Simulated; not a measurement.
**SnS2 (P6_3mc): G0W0 under other settings**

Aim: change settings of a G0W0 run on SnS2 (P6_3mc) and see what moves.

Method: G0W0 on LDA, plane waves, PAW.

## 1. The starting structure

The structure is hexagonal, space group P6_3mc (No. 186). Conventional cell: a = 3.633 Å, b = 3.633 Å, c = 11.430 Å, α = 90.00°, β = 90.00°, γ = 120.00°. Nearest to Sn lie 6 S at 2.56 Å. Nearest to S lie 3 Sn at 2.56 Å. Nearest to S lie 3 Sn at 2.56 Å. Farther neighbours and most contacts between anions are not listed.

As a file:

```cif
data_structure
_symmetry_space_group_name_H-M 'P6_3mc'
_symmetry_Int_Tables_number 186
_cell_length_a 3.6330
_cell_length_b 3.6330
_cell_length_c 11.4302
_cell_angle_alpha 90.000
_cell_angle_beta 90.000
_cell_angle_gamma 120.000
_cell_volume 130.65
loop_
_atom_site_label
_atom_site_type_symbol
_atom_site_symmetry_multiplicity
_atom_site_Wyckoff_symbol
_atom_site_fract_x
_atom_site_fract_y
_atom_site_fract_z
_atom_site_occupancy
Sn1 Sn 2 b 0.33333 0.66667 0.62510 1
S1 S 2 b 0.66667 0.33333 0.75324 1
S2 S 2 a 0.00000 0.00000 0.99666 1
```

The structure was relaxed with LDA. This is not the form that SnS2 usually takes at ambient conditions. The runs that relaxed it are not among those shown. The default PAW set here is soft_2. Its files were made with PBE.

## 2. The base run: 6×6×2 mesh, 389 empty bands, screening to 120 eV

G0W0 replaces the xc potential by the self-energy, built once from these orbitals. Only a window of levels is corrected, while the sums run over the empty bands that the input names.

The input, input.yaml:

```yaml
crystal:
  lattice:
    - [3.6329521129, 0.0, 0.0]
    - [-1.8164760564, 3.1462288205, 0.0]
    - [0.0, 0.0, 11.4301507373]
  atoms:
    - { symbol: Sn, position: [0.3333333333, 0.6666666667, 0.6251043855] }
    - { symbol: Sn, position: [0.6666666667, 0.3333333333, 0.1251043855] }
    - { symbol: S, position: [0.6666666667, 0.3333333333, 0.7532371345] }
    - { symbol: S, position: [0.3333333333, 0.6666666667, 0.2532371345] }
    - { symbol: S, position: [0.0, 0.0, -0.00333952] }
    - { symbol: S, position: [0.0, 0.0, 0.49666048] }
kpoints:
  mp_grid: { grid: [6, 6, 2] }
hamiltonian:
  xc: lda
scf:
  occupations: { method: fixed }
gw:
  n_empty_bands: 389
  ecut_chi: 120
  qp_bands: [v2, c2]
  qp_kpoints: band_edges
  screening: { model: contour_deformation }
```

Launch:

```console
$ dft run input.yaml --threads 3 --pin off --max-ram 92160MiB --backend cuda --events-out ev --progress --plain --runs-dir out --devices 1 --max-vram 13GiB
```

Numbers of over 12 decimals in the logs are rounded to 6 here.

Log:

```text
GPUs: using 1 of 1 available (devices: 1).
Engine: dft, x86_64-unknown-linux-gnu
Pseudopotentials: kind: paw
Pseudopotential: Sn, paw, valence charge 14, recommended cutoff 420 eV (normal), Sn.paw
Pseudopotential: S, paw, valence charge 6, recommended cutoff 420 eV (normal), S.paw
Functional definition: SPW92
  exchange = slater_x
  correlation = pw_c
device memory: the entry about to start is reckoned to put 1.1 GiB on a device that reports 52.7 GiB free (of which the cap on the GPU budget leaves the run 13.0 GiB)
GPU FFT provider: cuFFT
GPU libraries: cuBLAS 13.8.2, cuFFT 12.4.0, cuSOLVER 12.3.4
Crystal: 6 atoms, lattice volume = 130.648 Å³
Basis set: ecut = 420 eV, 2499 PW (Γ)
Bands: 32, of which v1, the nominal top of the filled ones, is band 26 counted from 1 (25 counted from 0)
Symmetry: 12 space group operations
Space group: P63mc (ITA 186), of the structure as read, at distance tolerance 5.1e-5 Å
k-points: 14 of 72
Non-local potential: Sn, projectors of the file, l = 0: 2, l = 1: 2, l = 2: 2, l = 3: 2
Non-local potential: S, projectors of the file, l = 0: 2, l = 1: 2, l = 2: 2
PAW form: soft (Blöchl's): semilocal exchange-correlation on the pseudo side does not see the compensation charge
PAW frozen core: Sn, regenerated for the run's functional, and the local potential with it (the file was generated under x = pbe(κ = 0.804, μ = 0.219515), c = pbe(β = 0.066725))
PAW frozen core: S, regenerated for the run's functional, and the local potential with it (the file was generated under x = pbe(κ = 0.804, μ = 0.219515), c = pbe(β = 0.066725))
PAW one-centre angular grid: Sn, 590 points (default); XC on 64 Gauss nodes
PAW one-centre angular grid: S, 110 points (default); XC on 64 Gauss nodes
Initial density: superposition of atomic densities (neutral atoms: chi_scale 0, normalization atom), corrected by the library's trained network
Initial wavefunctions: pseudopotential atomic-orbital guess
GPU buffer pool allocated for 50000 grid points (all kernels)
GPU transforms: local potential and band sums: pruned to the plane-wave sphere, on 25×25×80
Functional: x = slater, c = lda
SCF iter   1: F=—  HF=-15239.608935 eV  |F-HF|=—  |Δ(HF+E_count)|=         —  Δρ=7.91e-3  dr2=8.35e-2  ethr=1.77e-3  ⟨swp⟩=4.1  Hψ=1650  notcnv=0  defer=56
preconditioner: auto → Resta (q_TF=auto, 2.340 Å⁻¹)  ε∞=3.3  [insulator: Δε(μ)=0.792 eV  Ē_g=15.468 eV  n_scr=38 (ndim 8)  ℏωp=23.4 eV  f_vac=0.017  ε∞_Penn≈3.3]
SCF iter   2: F=—  HF=-15239.586872 eV  |F-HF|=—  |Δ(HF+E_count)|=   2.21e-2  Δρ=3.50e-3  dr2=1.08e-2  ethr=1.61e-4  ⟨swp⟩=2.4  Hψ=678  notcnv=0  defer=56
SCF iter   3: F=—  HF=-15239.583695 eV  |F-HF|=—  |Δ(HF+E_count)|=   3.18e-3  Δρ=7.28e-4  dr2=5.38e-4  ethr=2.08e-5  ⟨swp⟩=2.0  Hψ=812  notcnv=0  defer=56
[...]
E_vxc        = -545.405343  (∫ρ·V_xc dr)
  E_paw        = -10276.770709  (= ΣΔE_a)
  E_vpaw       = -750.616114  (= ΣTr[D̂ρ^β])
  E_aug_tail   = 0.000005  (compensation charges beyond the density's cutoff)
  E_ewald      = -3288.572664
  E_core_change = 1.462587  (= ΣΔE_core)
  E_smearing   = -0.000000  (= −TS)
  E_closure    = 0.000000  (closes the sum)
  Σ components = -15239.583580   (vs F -15239.583580, Δ=0.00e0)
--- Band table (eV; the first three rows and the last of 14) ---
  k-point 0: bands = [... 22 lower, 6.4243, 6.6213, 6.6213, 6.9785, 8.5697, 9.9365, 10.2209, 10.4249, ... 2 higher]
  k-point 1: bands = [... 22 lower, 6.5408, 6.5408, 6.5408, 6.5408, 9.4229, 9.4229, 10.3139, 10.3139, ... 2 higher]
  k-point 2: bands = [... 22 lower, 5.6658, 6.4506, 6.7610, 6.9382, 9.4693, 9.6820, 11.1318, 11.4145, ... 2 higher]
  k-point 13: bands = [... 22 lower, 5.9191, 5.9191, 5.9245, 5.9245, 9.1825, 9.1825, 12.7071, 12.7071, ... 2 higher]
--- G₀W₀: contour deformation, 7 samples at zero and on the imaginary axis and 1 off it, 72 q-points, 389 empty bands' worth ---
  eigenvalues of the whole cell's RPA ε∞ on this k-mesh (on a slab, of 1 + 4πα/V) = 7.8674, 9.5372, 9.5372; static W/v taken at q = 0 is 0.110539
  bands read: the sum over 415 bands ends inside a degenerate multiplet in 7 slots, whose members it reads at an even weight; the widest, k=1: bands 415 to 418 (counted from 1) at 1/4 each
  gw.qp_kpoints: band_edges: 11 of 14 stored k-points solved, in 1 pass; an edge of the gap read off the rows below is read off those points alone
    valence top: of the k-points left out ik 11 came nearest to being solved in a further pass, in band 25 (counted from 1, as in the quasiparticle table): it holds the edge there only if its correction is more favourable than any solved in that band by at least 0.518 eV; those differ by 0.072 eV
    conduction bottom: of the k-points left out ik 10 came nearest to being solved in a further pass, in band 27 (counted from 1, as in the quasiparticle table): it holds the edge there only if its correction is more favourable than any solved in that band by at least 1.019 eV; those differ by 0.112 eV
    ik  band        ε_KS         Σx   Σc(E_QP)       V_xc       Z   E_QP_lin       E_QP  E_QP is
     0    25      6.6213   -18.3970     1.7990   -16.2759  0.7355     6.2971     6.2993  root
     0    26      6.9785   -18.5136     2.0268   -16.1024  0.7355     6.5912     6.5941  root
     0    27      8.5697   -12.0572    -3.6102   -16.2544  0.7782     9.1609     9.1567  root
     0    28      9.9365   -12.1754    -4.0071   -16.7802  0.7564    10.5420    10.5342  root
     1    25      6.5408   -18.3576     1.8364   -16.1973  0.7344     6.2146     6.2169  root
     1    26      6.5408   -18.3576     1.8364   -16.1973  0.7344     6.2146     6.2169  root
     1    27      9.4229   -12.5015    -3.6636   -16.7211  0.7649     9.9844     9.9790  root
     1    28      9.4229   -12.5015    -3.6636   -16.7211  0.7649     9.9844     9.9790  root
[...]
12    25      5.7740   -17.4591     2.2734   -14.8118  0.7159     5.3953     5.4001  root
    12    26      6.5831   -18.2943     2.0288   -15.8838  0.7317     6.1982     6.2015  root
    12    27      9.3950   -11.6289    -3.8380   -16.0236  0.7489     9.9585     9.9516  root
    12    28      9.3950   -11.6289    -3.8380   -16.0236  0.7489     9.9585     9.9516  root
[key lines of the parts left out:]
SCF converged after 7 iterations
Free energy (F): -15239.583580 eV
Fermi energy:    6.978454 eV
```

Wall time 31 s (1 × NVIDIA H100 80GB HBM3 (shared by 6 runs) with 3 threads of AMD EPYC 7R13 (Zen 3), shared host); peak memory 1.7 GiB; 42 s of CPU time.

This step gave:

| Quantity | Value |
| --- | --- |
| bands summed | 415 |
| RPA ε∞ on this mesh (eigenvalues) | 7.867, 9.537, 9.537 |
| plane waves in the screening matrix | 411 |
| q-points in the mesh | 72 |
| G0W0 gap on the mesh | 1.721 eV |
| k of the valence top | 0, 0, 0 |
| k of the conduction bottom | 0, -0.5, 0 |
| starting gap on the mesh | 0.8468 eV |
| Z at the valence top | 0.7355 |
| Z at the conduction bottom | 0.7734 |
| least direct G0W0 gap on the computed points | 2.086 eV |

The gap on the mesh goes from 0.85 eV to 1.72 eV, a correction of +0.87 eV. Between the two edge states, bare exchange in place of the xc potential would open the gap by 6.24 eV, and correlation takes back 5.37 eV.

## 3. Variant: coarser q mesh

input.yaml, as its differences from that of step 2:

```diff
@@ -19,4 +19,4 @@
 gw:
-  n_empty_bands: 389
-  ecut_chi: 120
+  n_empty_bands: 296
+  ecut_chi: 100
   qp_bands: [v2, c2]
@@ -24 +24,2 @@
   screening: { model: contour_deformation }
+  q_mesh: [3, 3, 1]
```

Log:

```text
GPUs: using 1 of 1 available (devices: 1).
[...]
GPU FFT provider: cuFFT
GPU libraries: cuBLAS 13.8.2, cuFFT 12.4.0, cuSOLVER 12.3.4
Crystal: 6 atoms, lattice volume = 130.648 Å³
Basis set: ecut = 420 eV, 2499 PW (Γ)
Bands: 32, of which v1, the nominal top of the filled ones, is band 26 counted from 1 (25 counted from 0)
[... 1 set-up line as in the run before ...]
[...]
k-points: 14 of 72
[...]
GPU buffer pool allocated for 50000 grid points (all kernels)
[...]
SCF iter   1: F=—  HF=-15239.608935 eV  |F-HF|=—  |Δ(HF+E_count)|=         —  Δρ=7.91e-3  dr2=8.35e-2  ethr=1.77e-3  ⟨swp⟩=4.1  Hψ=1650  notcnv=0  defer=56
[...]
SCF iter   7: F=-15239.583580 eV  HF=-15239.583580 eV  |F-HF|=3.87e-8  |Δ(HF+E_count)|=   9.74e-9  Δρ=4.50e-6  dr2=5.25e-8  ethr=1.92e-10  ⟨swp⟩=9.4  Hψ=1724  notcnv=0
SCF 1 converged in 7 iterations: F = -15239.583580 eV  dr2 = 5.25e-8
[...]
NSCF: frozen V_eff on 14 k-points, pencils in batches of 32, up to order 128
[...]
NSCF: frozen V_eff on 14 k-points
G₀W₀ screening: q 1/3
[... further progress lines ...]
SCF converged after 7 iterations
Free energy (F): -15239.583580 eV
[...]
Internal energy: -15239.583580 eV  (E = F + TS)
E sigma→0 (E₀):  -15239.583580 eV
Fermi energy:    6.978454 eV
[...]
--- Band table (eV; the first three rows and the last of 14) ---
  k-point 0: bands = [... 22 lower, 6.4243, 6.6213, 6.6213, 6.9785, 8.5697, 9.9365, 10.2209, 10.4249, ... 2 higher]
  k-point 1: bands = [... 22 lower, 6.5408, 6.5408, 6.5408, 6.5408, 9.4229, 9.4229, 10.3139, 10.3139, ... 2 higher]
  k-point 2: bands = [... 22 lower, 5.6658, 6.4506, 6.7610, 6.9382, 9.4693, 9.6820, 11.1318, 11.4145, ... 2 higher]
  k-point 13: bands = [... 22 lower, 5.9191, 5.9191, 5.9245, 5.9245, 9.1825, 9.1825, 12.7071, 12.7071, ... 2 higher]
[...]
0    25      6.6213   -18.8866     2.3254   -16.2759  0.7276     6.3340     6.3360  root
     0    26      6.9785   -18.6750     2.2760   -16.1024  0.7328     6.6800     6.6819  root
     0    27      8.5697   -11.4639    -4.0763   -16.2544  0.7673     9.2936     9.2838  root
     0    28      9.9365   -11.7528    -4.3318   -16.7802  0.7396    10.6522    10.6320  root
     1    25      6.5408   -18.8265     2.3453   -16.1973  0.7271     6.2549     6.2569  root
     1    26      6.5408   -18.8265     2.3453   -16.1973  0.7271     6.2549     6.2569  root
     1    27      9.4229   -12.0844    -3.9660   -16.7211  0.7575    10.1032    10.0936  root
     1    28      9.4229   -12.0844    -3.9660   -16.7211  0.7575    10.1032    10.0936  root
[...]
12    25      5.7740   -17.5242     2.4166   -14.8118  0.7164     5.4751     5.4782  root
    12    26      6.5831   -18.5357     2.3399   -15.8838  0.7277     6.2688     6.2711  root
    12    27      9.3950   -11.5909    -3.8105   -16.0236  0.7472    10.0269    10.0171  root
    12    28      9.3950   -11.5909    -3.8105   -16.0236  0.7472    10.0269    10.0171  root
```

Wall time 13 s (1 × NVIDIA H100 80GB HBM3 (shared by 6 runs) with 3 threads); peak memory 1.3 GiB; 11 s of CPU time.

Against the base:

```csv
setting,base,variant
empty bands,389,296
screening cutoff (eV),120,100
q mesh,-,"[3, 3, 1]"
```

```csv
quantity,variant,base
starting gap on the mesh,0.847,0.847
G0W0 gap on the mesh,1.720,1.721
least direct G0W0 gap on the computed points,2.119,2.086
Z at the valence top,0.733,0.735
Z at the conduction bottom,0.766,0.773
```

## 4. What came out

| Item | Value |
| --- | --- |
| base | 1.72 eV, 31 s |
| coarser q mesh | 1.72 eV, 13 s |

What this shows: Coarser q mesh: the gap moves by −0.001 eV and the time by a factor of 0.43; such settings are too crude to quote. The variant differs from the base in empty bands, screening cutoff and q mesh together, so the change can't be laid to one of them. All runs here use a coarse mesh and modest cutoffs; they test settings and are not final values. The 6×6×2 mesh is coarse for this cell (its supercell is 22 Å along the shortest edge). The RPA ε∞ on it, from the LDA start, is 7.87 and 9.54; such meshes misread the long-range screening, most where the gap is narrow. The many-body steps are scalar-relativistic: spin-orbit coupling is not in them.

[Paths, hosts, dates, memory and timing lines, banners, echoed tables and standing remarks are left out of the program output.]

[Logs are printed without paths, hosts, clocks, repeated set-up lines and the standing remarks that a program may print on its own settings, such as how far it seeks lower states.]

[Runs of the session that timed out or met a known fault of the program may be left out.]

[Cells called generated may have been cut or substituted from an entry of the Crystallography Open Database or the Materials Project.]

[Hosts, paths, dates, database ids (printed as entryN), source tags and the programs' standing remarks are cut or masked in the printed files.]
